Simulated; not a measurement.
# Cost against accuracy in the optics of KZnF3

How far do the settings move the optical read-outs of KZnF3?

Calculated with an electronic-structure code; DFT, PBE, plane-wave PAW, default files, scalar-relativistic, independent-particle optical response without local fields.

## 1. The starting structure

It takes space group Pm-3m (No. 221, cubic). The conventional cell has a = 4.050 Å, b = 4.050 Å, c = 4.050 Å, α = 90.00°, β = 90.00°, γ = 90.00°. Zn has 6 F at 2.02 Å nearest. K has 12 F at 2.86 Å nearest. Nearest to F lie 2 Zn at 2.02 Å and 4 K at 2.86 Å. Farther neighbours and most contacts between anions are not listed.

## 2. Spectrum

With the density converged, the vertical transitions are summed over the zone.

File input.yaml:

```yaml
crystal:
  lattice:
    - [4.05, 0.0, 0.0]
    - [0.0, 4.05, 0.0]
    - [0.0, 0.0, 4.05]
  atoms:
    - { symbol: Zn, position: [0.5, 0.5, 0.5] }
    - { symbol: K, position: [0.0, 0.0, 0.0] }
    - { symbol: F, position: [0.5, 0.0, 0.5] }
    - { symbol: F, position: [0.0, 0.5, 0.5] }
    - { symbol: F, position: [0.5, 0.5, 0.0] }
kpoints:
  mp_grid: { grid: [6, 6, 6] }
scf:
  occupations: { method: fixed }
hamiltonian:
  xc: pbe
  pseudopotentials: { kind: paw }
output:
  optics:
    e_range: [0, 25]
    de: 0.05
    sigma: 0.2
    nscf_kmesh: { grid: [6, 6, 6] }
    bands: auto
```

Started as:

```console
dft run input.yaml --threads 2 --pin off --max-ram 5120MiB --backend cpu --events-out ev --progress --plain --runs-dir out
```

Numbers of over 12 decimals in the logs are rounded to 6 here.

What it wrote:

```text
[...]
Crystal: 5 atoms, lattice volume = 66.430 Å³
Basis set: ecut = 420 eV, 1309 PW (Γ)
Bands: 26, of which v1, the nominal top of the filled ones, is band 21 counted from 1 (20 counted from 0)
[...]
Space group: Pm-3m (ITA 221), of the structure as read, at distance tolerance 4.1e-5 Å
k-points: 20 of 216
[...]
preconditioner: auto → Resta (q_TF=auto, 2.528 Å⁻¹)  ε∞=3.9  [insulator: Δε(μ)=3.853 eV  Ē_g=17.253 eV  n_scr=18 (ndim 8)  ℏωp=29.5 eV  f_vac=0.047  ε∞_Penn≈3.9]
[...]
SCF 1 converged in 10 iterations: F = -7286.257348 eV  dr2 = 2.22e-13
[...]
SCF converged after 10 iterations
Free energy (F): -7286.257348 eV
[...]
Fermi energy:    4.220947 eV
[...]
(head of the table of spectra)
# eps_inf(xx yy zz) = 2.467138 2.467138 2.467138
# eps_inf_bands = all
# eps_inf_summed_bands(xx yy zz) = 2.431136 2.431136 2.431136
# eps_inf_completed(xx yy zz) = 2.467138 2.467138 2.467138
# k_sum = mesh_cells
# eps2_relative_error = 0.0003
# eps_inf_relative_error = 0.0039
# f_sum_n_eff(xx yy zz) = 25.941945 25.941945 25.941945 of n_electrons = 42.000000
# f_sum_n_eff_momentum_only(xx yy zz) = 20.608071 20.608071 20.608071
# n_bands = 95
# n_bands_set_by = photon_energy
# valid_up_to_ev = 56.373746
# evaluated_top_ev = 87.900000
# all_electron_strengths = true
# band_completion = completed
# lanczos_steps = 5
# wanted_up_to_ev = 38.383340
# change_inside_cells = 0.0002 (estimated)
```

It took 33 s on 2 threads of Arm Neoverse V2, shared host; peak memory 0.73 GiB; 65 s of CPU time.

Numbers from this step:

| Quantity | Value |
| --- | --- |
| electronic dielectric constant ε∞, mean over x, y and z (by symmetry where fewer were run) | 2.467 |
| absorption onset, first axis (α over 10⁴ cm⁻¹, or the direct gap if that lies higher) | 5.689 eV |
| main peak of Im epsilon, first axis | 21.71 eV |
| least direct gap on the mesh | 5.689 eV |
| bands summed | 95 |
| spectra valid up to | 56.3737 eV |
| program's estimate of the k-sum error in Im epsilon | 0.03 % |
| electrons in the f-sum | 25.94 |

The Im ε, any direction has structure finer than the step of the table below, so its rows give means over 1 eV, whole bins alone (the curve runs from 0 to 25 eV). Peaks (eV: height): 7.8: 1.66, 11.1: 1.92, 13.1: 2.53, 15.3: 2.09, 21.7: 5.55, 23.2: 1.61.

Im ε, any direction against photon energy; means over each step:

photon energy (eV), Im ε, any direction and a bar:
```
        4       0.00 
        5       0.00 
        6       0.50 ####
        7       1.19 ###########
        8       1.38 ############
        9       1.04 #########
       10       0.96 #########
       11       1.66 ###############
       12       0.97 #########
       13       1.81 ################
       14       1.41 #############
       15       1.67 ###############
       16       1.56 ##############
       17       1.37 ############
       18       0.92 ########
       19       1.01 #########
       20       2.04 ##################
       21       2.29 ####################
       22       3.37 ##############################
       23       1.19 ###########
       24       1.09 ##########
```

## 3. Cutoff, 700 eV

Against step 2, at the same geometry, the cutoff changes.

A check of the basis size.

input.yaml: that of step 2 with these lines changed.

```diff
@@ -18,2 +18,4 @@
   pseudopotentials: { kind: paw }
+basis:
+  ecutwfc: 700
 output:
```

A higher cutoff as a rule lowers the total energy; the question is whether the property still moves.

What it wrote:

```text
[...]
Crystal: 5 atoms, lattice volume = 66.430 Å³
Basis set: ecut = 700 eV, 2801 PW (Γ)
Bands: 26, of which v1, the nominal top of the filled ones, is band 21 counted from 1 (20 counted from 0)
[...]
k-points: 20 of 216
[...]
SCF 1 converged in 9 iterations: F = -7286.279636 eV  dr2 = 3.53e-12
[...]
SCF converged after 9 iterations
Free energy (F): -7286.279636 eV
[...]
Fermi energy:    4.218177 eV
[...]
(head of the table of spectra)
# eps_inf(xx yy zz) = 2.467342 2.467342 2.467342
# eps_inf_bands = all
# eps_inf_summed_bands(xx yy zz) = 2.431238 2.431238 2.431238
# eps_inf_completed(xx yy zz) = 2.467342 2.467342 2.467342
# k_sum = mesh_cells
# eps2_relative_error = 0.0003
# eps_inf_relative_error = 0.0040
# f_sum_n_eff(xx yy zz) = 25.940727 25.940727 25.940727 of n_electrons = 42.000000
# f_sum_n_eff_momentum_only(xx yy zz) = 20.607444 20.607444 20.607444
# n_bands = 95
# n_bands_set_by = photon_energy
# valid_up_to_ev = 56.366214
# evaluated_top_ev = 87.850000
# all_electron_strengths = true
# band_completion = completed
# lanczos_steps = 6
# wanted_up_to_ev = 38.383340
# change_inside_cells = 0.0002 (estimated)
```

It took 44 s on 2 threads; peak memory 0.85 GiB.

Read-outs, printed or worked out from the files:

* absorption onset, first axis (α over 10⁴ cm⁻¹, or the direct gap if that lies higher): 5.688 eV
* least direct gap on the mesh: 5.688 eV
* spectra valid up to: 56.3662 eV

The Im ε has structure finer than the step of the table below, so its rows give means over 0.5 eV, whole bins alone (the curve runs from 0 to 25 eV). Peaks (eV: height): base run 7.80: 1.66, 11.10: 1.92, 13.05: 2.53, 15.30: 2.09, 21.70: 5.55, 23.20: 1.61; cutoff, 700 eV 7.80: 1.66, 11.10: 1.92, 13.05: 2.53, 15.30: 2.09, 21.70: 5.55, 23.20: 1.61.

The runs together. The Im ε by photon energy; means over each step:

| photon energy (eV) | base run | cutoff, 700 eV |
| --- | --- | --- |
| 5.0 | 1.4e-5 | 1.5e-5 |
| 5.5 | 0.0542 | 0.0547 |
| 6.0 | 0.528 | 0.528 |
| 6.5 | 0.928 | 0.927 |
| 7.0 | 1.19 | 1.19 |
| 7.5 | 1.45 | 1.44 |
| 8.0 | 1.42 | 1.42 |
| 8.5 | 1.24 | 1.24 |
| 9.0 | 0.981 | 0.982 |
| 9.5 | 0.910 | 0.910 |
| 10.0 | 0.916 | 0.917 |
| 10.5 | 1.19 | 1.19 |
| 11.0 | 1.81 | 1.81 |
| 11.5 | 1.52 | 1.52 |
| 12.0 | 0.853 | 0.851 |
| 12.5 | 0.980 | 0.978 |
| 13.0 | 2.16 | 2.16 |
| 13.5 | 1.70 | 1.70 |
| 14.0 | 1.41 | 1.41 |
| 14.5 | 1.21 | 1.21 |
| 15.0 | 1.71 | 1.71 |
| 15.5 | 1.85 | 1.85 |
| 16.0 | 1.51 | 1.51 |
| 16.5 | 1.49 | 1.49 |
| 17.0 | 1.42 | 1.42 |
| 17.5 | 1.06 | 1.06 |
| 18.0 | 0.872 | 0.874 |
| 18.5 | 0.959 | 0.960 |
| 19.0 | 0.912 | 0.913 |
| 19.5 | 1.56 | 1.56 |
| 20.0 | 2.14 | 2.14 |
| 20.5 | 1.93 | 1.93 |
| 21.0 | 2.05 | 2.05 |
| 21.5 | 4.20 | 4.21 |
| 22.0 | 3.55 | 3.54 |
| 22.5 | 1.06 | 1.06 |
| 23.0 | 1.22 | 1.22 |
| 23.5 | 1.37 | 1.37 |
| 24.0 | 1.14 | 1.14 |
| 24.5 | 0.732 | 0.731 |

ε∞ stays at 2.47, the least direct gap stays at 5.69 eV, the onset stays at 5.69 eV and the main peak stays at 21.7 eV, at 1.3 times the base run's time.

## 4. Static response on the run's mesh, 4×4×4

A static field by perturbation theory: the induced potential is included, and the Born charges come with it.

This step: DFT, PBE, plane-wave PAW, default files, scalar-relativistic, static field response by perturbation theory with local fields.

input.yaml, the sections that differ from step 3:

```yaml
kpoints:
  mp_grid: { grid: [4, 4, 4] }
dielectric:
  field_mesh: kpoints
# crystal, scf, hamiltonian: as in step 3
# basis: removed
# output: removed
```

What it wrote:

```text
[...]
Crystal: 5 atoms, lattice volume = 66.430 Å³
Basis set: ecut = 420 eV, 1309 PW (Γ), exchange–correlation on 60×60×60 points (8 copies of the dense FFT grid, shifted against one another)
Bands: 26, of which v1, the nominal top of the filled ones, is band 21 counted from 1 (20 counted from 0)
[...]
k-points: 18 of 64 (irreducible under 8 space group operations, time reversal used)
[...]
SCF 1 converged in 9 iterations: F = -7286.257313 eV  dr2 = 1.30e-12
[...]
DFPT response loops at Γ: preconditioner auto → none (the input reference at scf.mixing.eps_inf says where Resta's filter doesn't serve); β = 0.50; Broyden in place of MSR1
SCF converged after 9 iterations
Free energy (F): -7286.257313 eV
[...]
Fermi energy:    4.220733 eV
[...]
ε∞ (high-frequency dielectric tensor):
[...]
```

The job ended after 5.5 s (2 threads; peak memory 0.4 GiB; 11 s of CPU time).

Read-outs, printed or worked out from the files:

* electronic dielectric constant ε∞, mean over x, y and z (by symmetry where fewer were run): 2.389

ε∞ with local fields:

```
2.39 0.00 0.00
0.00 2.39 0.00
0.00 0.00 2.39
```

Diagonal elements. Born, by row:

```
atom  Z*xx (e)  Z*yy (e)  Z*zz (e)
 Zn1      2.32      2.32      2.32
  K2     1.198     1.198     1.198
  F3    -0.896    -1.725    -0.896
  F4    -1.725    -0.896    -0.896
  F5    -0.896    -0.896    -1.725
```

Mean Born charges are Zn +2.32, K +1.20 and F -1.17, against formal valences of +2, +1 and -1. The largest lies a little above its ionic value.

## 5. Coarser mesh, 4×4×4

The spectrum is a sum over the zone, so the mesh is the first thing to converge.

This step: DFT, PBE, plane-wave PAW, default files, scalar-relativistic, independent-particle optical response without local fields.

input.yaml, the sections that differ from step 4:

```yaml
kpoints:
  mp_grid: { grid: [6, 6, 6] }
output:
  optics:
    e_range: [0, 25]
    de: 0.05
    sigma: 0.2
    nscf_kmesh: { grid: [4, 4, 4] }
    bands: auto
# crystal, scf, hamiltonian: as in step 4
# dielectric: removed
```

What it wrote:

```text
[...]
Crystal: 5 atoms, lattice volume = 66.430 Å³
Basis set: ecut = 420 eV, 1309 PW (Γ)
Bands: 26, of which v1, the nominal top of the filled ones, is band 21 counted from 1 (20 counted from 0)
[...]
k-points: 20 of 216
[...]
SCF 1 converged in 10 iterations: F = -7286.257348 eV  dr2 = 2.22e-13
[...]
SCF converged after 10 iterations
Free energy (F): -7286.257348 eV
[...]
Fermi energy:    4.220947 eV
[...]
(head of the table of spectra)
# eps_inf(xx yy zz) = 2.467586 2.467586 2.467586
# eps_inf_bands = all
# eps_inf_summed_bands(xx yy zz) = 2.431620 2.431620 2.431620
# eps_inf_completed(xx yy zz) = 2.467586 2.467586 2.467586
# k_sum = mesh_cells
# eps2_relative_error = 0.0009
# eps_inf_relative_error = 0.0039
# f_sum_n_eff(xx yy zz) = 25.959023 25.959023 25.959023 of n_electrons = 42.000000
# f_sum_n_eff_momentum_only(xx yy zz) = 20.609641 20.609641 20.609641
# n_bands = 95
# n_bands_set_by = photon_energy
# valid_up_to_ev = 55.306617
# evaluated_top_ev = 88.000000
# all_electron_strengths = true
# band_completion = completed
# lanczos_steps = 5
# wanted_up_to_ev = 38.383340
# change_inside_cells = 0.0003 (estimated)
```

Elapsed: 15 s, on 2 threads; peak memory 0.6 GiB.

Read-outs, printed or worked out from the files:

* electronic dielectric constant ε∞, mean over x, y and z (by symmetry where fewer were run): 2.468
* absorption onset, first axis (α over 10⁴ cm⁻¹, or the direct gap if that lies higher): 5.689 eV
* least direct gap on the mesh: 5.689 eV
* spectra valid up to: 55.3066 eV
* program's estimate of the k-sum error in Im epsilon: 0.09 %
* electrons in the f-sum: 25.96

The Im ε has structure finer than the step of the table below, so its rows give means over 1 eV, whole bins alone (the curve runs from 0 to 25 eV). Peaks (eV: height): base run 7.8: 1.66, 11.1: 1.92, 13.1: 2.53, 15.3: 2.09, 21.7: 5.55, 23.2: 1.61; coarser mesh, 4×4×4 7.8: 1.66, 11.1: 1.92, 13.1: 2.53, 15.3: 2.09, 21.7: 5.55, 23.2: 1.60.

The runs together. Im ε against photon energy; means over each step:

```
photon energy (eV)  base run  coarser mesh, 4×4×4
                 4         0                    0
                 5   0.00133              0.00132
                 6     0.502                0.502
                 7      1.19                 1.19
                 8      1.38                 1.38
                 9      1.04                 1.04
                10     0.961                0.961
                11      1.66                 1.66
                12     0.970                0.971
                13      1.81                 1.81
                14      1.41                 1.41
                15      1.67                 1.67
                16      1.56                 1.56
                17      1.37                 1.37
                18     0.921                0.923
                19      1.01                 1.01
                20      2.04                 2.04
                21      2.29                 2.29
                22      3.37                 3.37
                23      1.19                 1.19
                24      1.09                 1.09
```

ε∞ stays at 2.47, the least direct gap stays at 5.69 eV, the onset stays at 5.69 eV and the main peak stays at 21.7 eV, in 46 % of the base run's time.

## 6. Denser mesh, 9×9×9

A change of the response mesh tests the sum over the zone.

input.yaml: that of step 5 with these lines changed.

```diff
@@ -23,3 +23,3 @@
     sigma: 0.2
-    nscf_kmesh: { grid: [4, 4, 4] }
+    nscf_kmesh: { grid: [9, 9, 9] }
     bands: auto
```

What it wrote:

```text
[...]
Crystal: 5 atoms, lattice volume = 66.430 Å³
Basis set: ecut = 420 eV, 1309 PW (Γ)
Bands: 26, of which v1, the nominal top of the filled ones, is band 21 counted from 1 (20 counted from 0)
[...]
k-points: 20 of 216
[...]
SCF 1 converged in 10 iterations: F = -7286.257348 eV  dr2 = 2.22e-13
[...]
SCF converged after 10 iterations
Free energy (F): -7286.257348 eV
[...]
Fermi energy:    4.220947 eV
[...]
(head of the table of spectra)
# eps_inf(xx yy zz) = 2.466789 2.466789 2.466789
# eps_inf_bands = all
# eps_inf_summed_bands(xx yy zz) = 2.426856 2.426856 2.426856
# eps_inf_completed(xx yy zz) = 2.466789 2.466789 2.466789
# k_sum = mesh_cells
# eps2_relative_error = 0.0006
# eps_inf_relative_error = 0.0039
# f_sum_n_eff(xx yy zz) = 25.208279 25.208279 25.208279 of n_electrons = 42.000000
# f_sum_n_eff_momentum_only(xx yy zz) = 20.294297 20.294297 20.294297
# n_bands = 89
# n_bands_set_by = photon_energy
# valid_up_to_ev = 54.344798
# evaluated_top_ev = 85.150000
# all_electron_strengths = true
# band_completion = completed
# lanczos_steps = 5
# wanted_up_to_ev = 38.383340
# change_inside_cells = 0.0001 (estimated)
```

Elapsed: 30 s, on 2 threads; peak memory 0.84 GiB.

Numbers from this step:

```
electronic dielectric constant ε∞, mean over x, y and z (by symmetry where fewer were run) : 2.467
bands summed                                                                               : 89
spectra valid up to                                                                        : 54.3448 eV
program's estimate of the k-sum error in Im epsilon                                        : 0.06 %
electrons in the f-sum                                                                     : 25.21
```

(Part 1 of 2 ends here.)

[Logs are printed without paths, hosts, clocks, repeated set-up lines and the standing remarks that a program may print on its own settings, such as how far it seeks lower states.]

[Hosts, paths, dates, database ids (printed as entryN), source tags and the programs' standing remarks are cut or masked in the printed files.]
